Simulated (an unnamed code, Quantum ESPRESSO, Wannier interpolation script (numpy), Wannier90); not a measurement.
**Spin Hall response of Cd**

Aim: the intrinsic spin Hall conductivity of Cd and its change with filling.

Method: PBE, plane waves, spinors with spin–orbit coupling; Wannier interpolation on the unnamed code's states.

Report form: the programs' logs are mostly left out.

## 1. The starting structure

Symmetry: P6_3/mmc, No. 194, hexagonal system. The conventional cell has a = 2.979 Å, b = 2.979 Å, c = 5.618 Å, α = 90.00°, β = 90.00°, γ = 120.00°. Cd has 12 Cd at 2.98 to 3.29 Å nearest.

The cell is taken from the Crystallography Open Database. 

## 2. SCF on spinors

A spin Hall current needs spin–orbit coupling here, so the states are spinors from the start. The run fixes the density and the energy scale for the windows of the Wannier step. A path through the zone is solved too, as a test for the model.

File input.yaml:

```yaml
crystal:
  lattice:
    - [2.97887, 0.0, 0.0]
    - [-1.489435, 2.5797770946, 0.0]
    - [0.0, 0.0, 5.61765]
  atoms:
    - { symbol: Cd, position: [0.3333333333, 0.6666666667, 0.25] }
    - { symbol: Cd, position: [0.6666666667, 0.3333333333, 0.75] }
kpoints:
  mp_grid: { grid: [8, 8, 4] }
  band_path:
    path:
      - [0.0, 0.0, 0.0]
      - [0.5, 0.0, 0.0]
      - [0.3333333333, 0.3333333333, 0.0]
      - [0.0, 0.0, 0.0]
      - [0.0, 0.0, 0.5]
      - [0.5, 0.0, 0.5]
    npoints: 15
scf:
  occupations: { method: fermi_dirac, width: 0.05 }
  n_extra_bands: 14
  max_iter: 120
hamiltonian:
  xc: pbe
magnetization:
  noncollinear: true
  spin_orbit: true
output:
  write_bands: true
  eigenvalues: true
checkpoint:
  write: ck
```

Started as:

```sh
dft run input.yaml --threads 2 --pin off --max-ram 6144MiB --backend cpu --events-out ev --progress --plain --runs-dir out
```

It took 16 s on 2 threads of Arm Neoverse V1, shared host; peak memory 0.42 GiB; 31 s of CPU time.

Numbers from this step:

- Fermi energy: 14.70 eV

The run, held to time reversal, converged; its Fermi energy lies at 14.70 eV on this program's zero.

## 3. Overlaps and projections

Hall sums need up to millions of k-points, far too many to solve directly. Wannier functions carry the Hamiltonian from a coarse mesh to any point. States in the frozen window are kept exactly on the mesh, and the wide outer window gives the s and p orbitals states to project on.

Trial orbitals: Cd 5s, Cd 5p and Cd 4d (36 spinor functions). The windows are counted from the Fermi energy of the run before: outer to 32.1 eV above it, frozen to 3.0 eV.

input.yaml, the sections that differ from step 2:

```yaml
kpoints:
  mp_grid: { grid: [8, 8, 4] }
checkpoint:
  read: ck
output:
  wannier:
    kmesh: [5, 5, 3]
    projections:
      - { species: Cd, l: s, shell: 5 }
      - { species: Cd, l: p, shell: 5 }
      - { species: Cd, l: d, shell: 4 }
    seedname: w
    disentanglement: { window: [4.47, 46.79], frozen_window: [4.47, 17.7] }
# crystal, scf, hamiltonian, magnetization: as in step 2
```

Elapsed: 35 s, on 2 threads; peak memory 0.72 GiB.

The run wrote the overlaps, projections and energies for the next step.

## 4. Berry-phase sums

The spin Berry curvature peaks sharply where spin–orbit coupling splits states near the Fermi energy, so the sum is repeated on finer meshes, and a temperature smooths the occupation step.

A script picks the subspace from the projections, lowers the spread by a short descent, and takes spin and orbital operators from the orthonormalised projections. Pairs of states closer than 0.02 eV are damped in the spin and orbital sums (the key broadening serves the optics alone). Meshes are rounded to multiples of the Wannier mesh, and the results are averaged over the point group, which imposes its zeros and equalities. The tops of the windows are set anew from the energies on the Wannier mesh. 

File berry.in:

```
seed = w
model = projections
fermi_energy = 14.70318
temperature = 300
threads = 2
electrons = 24
meshes = 25 25 15  50 50 30  75 75 45
reduce_mesh = true
outer_window = 4.47 44.36
frozen_window = 4.47 17.70
subspace_iterations = 15
spread_steps = 150
start = atomic
broadening = 0.2
bands_file = bands.tsv
path = 0 0 0  0.5 0 0  0.33333333 0.33333333 0  0 0 0  0 0 0.5  0.5 0 0.5
check_window = 1.5
```

Started as:

```sh
python berry.py berry.in
```

Wall time 74 s (2 threads); peak memory 0.43 GiB; 2.1 min of CPU time.

The model misses the run's bands near the Fermi energy by more than 50 meV r.m.s. or 400 meV, so its sums are not taken as properties.

Numbers from this step:

| Property | Result |
| --- | --- |
| least singular value of the projections | 0.1544 |
| miss along the path near the Fermi energy, r.m.s. | 0.1298 eV |
| miss along the path near the Fermi energy, largest | 0.4023 eV |

## 5. A variant

One choice of the model is changed to see whether the results hang on it: a narrow outer window.

Edit berry.in of step 4 so:

```diff
@@ -6,5 +6,4 @@
 electrons = 24
-meshes = 25 25 15  50 50 30  75 75 45
+meshes = 25 25 15  50 50 30
 reduce_mesh = true
-outer_window = 4.47 44.36
 frozen_window = 4.47 17.70
@@ -14,2 +13,3 @@
 broadening = 0.2
+outer_window = 4.47 30.34
 bands_file = bands.tsv
```

Started as:

```sh
python berry.py berry.in
```

The job ended after 46 s (2 threads; peak memory 0.43 GiB; 70 s of CPU time).

This step gave:

| Quantity | Value |
| --- | --- |
| gauge-invariant spread | 37.71 Å² |
| miss along the path near the Fermi energy, r.m.s. | 0.1056 eV |
| miss along the path near the Fermi energy, largest | 0.5939 eV |
| total spread | 60.90 Å² |

The miss along the path goes from 130 to 106 meV r.m.s. That is beyond the limits, so its sums don't count.

## 6. A changed input

The frozen window is ended under the Fermi energy on purpose, to show what it protects.

Edit berry.in of step 5 so:

```diff
@@ -8,3 +8,3 @@
 reduce_mesh = true
-frozen_window = 4.47 17.70
+outer_window = 4.47 44.36
 subspace_iterations = 15
@@ -13,3 +13,3 @@
 broadening = 0.2
-outer_window = 4.47 30.34
+frozen_window = 4.47 13.20
 bands_file = bands.tsv
```

Started as:

```sh
python berry.py berry.in
```

Run time: 47 s. Hardware: 2 threads; peak memory 0.43 GiB.

This step gave:

- gauge-invariant spread: 25.33 Å²
- miss along the path near the Fermi energy, r.m.s.: 0.5640 eV
- miss along the path near the Fermi energy, largest: 1.438 eV
- total spread: 32.81 Å²

The miss along the path goes from 130 to 564 meV r.m.s. This model isn't held to the run's states at the Fermi energy, so its sums don't count.

## 7. Outcome

| Quantity | Value |
| --- | --- |
| Hall conductivities | none obtained |

In words: No Hall value is taken from this chain: the model missed its limits, as told above.

[Logs and program files are shortened in this print: banners, set-up blocks, solver, clock and traceback lines can be left out without a mark of their own.]

[Logs are printed without paths, hosts, clocks, repeated set-up lines and the standing remarks that a program may print on its own settings, such as how far it seeks lower states.]

[Hosts, paths, dates, database ids (printed as entryN), source tags and the programs' standing remarks are cut or masked in the printed files.]

[Where a cell is said to come from a database of computed structures, the database is the Materials Project.]

[Lattice constants of own cells that a recipe calls measured were typed without a cited source.]

[This study's Quantum ESPRESSO runs used version 7.5.]
